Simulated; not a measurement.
The system is EuCu2Sn2, space group C2/m.

```xyz
10
Lattice="11.1735 -4.2903 0.0000 11.1735 0.0000 0.0000 -1.5246 0.0000 4.5057" Properties=species:S:1:pos:R:3 pbc="T T T"
Eu    0.0000    0.0000    0.0000
Eu    5.5868   -2.1452    0.0000
Cu    1.5762    0.0000    3.8565
Cu    7.1630   -2.1452    3.8565
Cu    8.0727    0.0000    0.6492
Cu   13.6594   -2.1452    0.6492
Sn    6.2902    0.0000    2.5766
Sn   11.8769   -2.1452    2.5766
Sn    3.3588    0.0000    1.9291
Sn    8.9455   -2.1452    1.9291
```

Level of theory: PBEsol with U = 6 eV on Eu f; plane-wave spin-polarised DFT, collinear, default PAW files, self-consistent single point. Settings: cutoff 420 eV, 4×8×8 k-mesh, Fermi-Dirac occupations, smearing width 0.1 eV, initial order antiferro q=(1/2,1/2,0) +-, supercell matrix ([2, 0, 0], [1, 1, 0], [0, 0, 1]), start orbitals atoms, PAW set soft 2, starting moments 7 -7 0 0 0 0 0 0 0 0 μB. Functional: PBEsol with U = 6 eV on Eu f. The cell is a computed entry of a database, at its computed volume; whether it is the phase that this substance takes at low temperature was not checked, so the results belong to this structure alone. The 4f shell is half filled, so it carries no orbital moment to first order.

Question: Give the site moment at this level of theory.

By Hund's rule a half-filled 4f shell holds seven parallel spins, so Eu carries about 7 μB. Opposed moments of equal size cancel, so the cell has no net moment. Symmetry leaves 3 kinds of site among the 10 atoms, and equivalent atoms carry values of equal size. Of the site moment by atom, the largest in size is 6.91 μB, on Eu1.

Site moment by atom:

```csv
atom,site moment (μB)
Eu1,6.91
Eu2,-6.91
Cu3,0.00
Cu4,0.00
Cu5,0.00
Cu6,0.00
Sn7,0.01
Sn8,-0.01
Sn9,0.01
Sn10,-0.01
```

The run (SCF, PBEsol+U, spin-polarised, EuCu2Sn2, 10 atoms, k-mesh 4×8×8, cutoff 420 eV) took 2.3 min on 4 threads of Intel Xeon Platinum 8559C (Emerald Rapids), shared host.

[Logs and program files are shortened in this print: banners, set-up blocks, solver, clock and traceback lines can be left out without a mark of their own.]

[Logs are printed without paths, hosts, clocks, repeated set-up lines and the standing remarks that a program may print on its own settings, such as how far it seeks lower states.]

[Hosts, paths, dates, database ids (printed as entryN), source tags and the programs' standing remarks are cut or masked in the printed files.]

[Where a cell is said to come from a database of computed structures, the database is the Materials Project.]
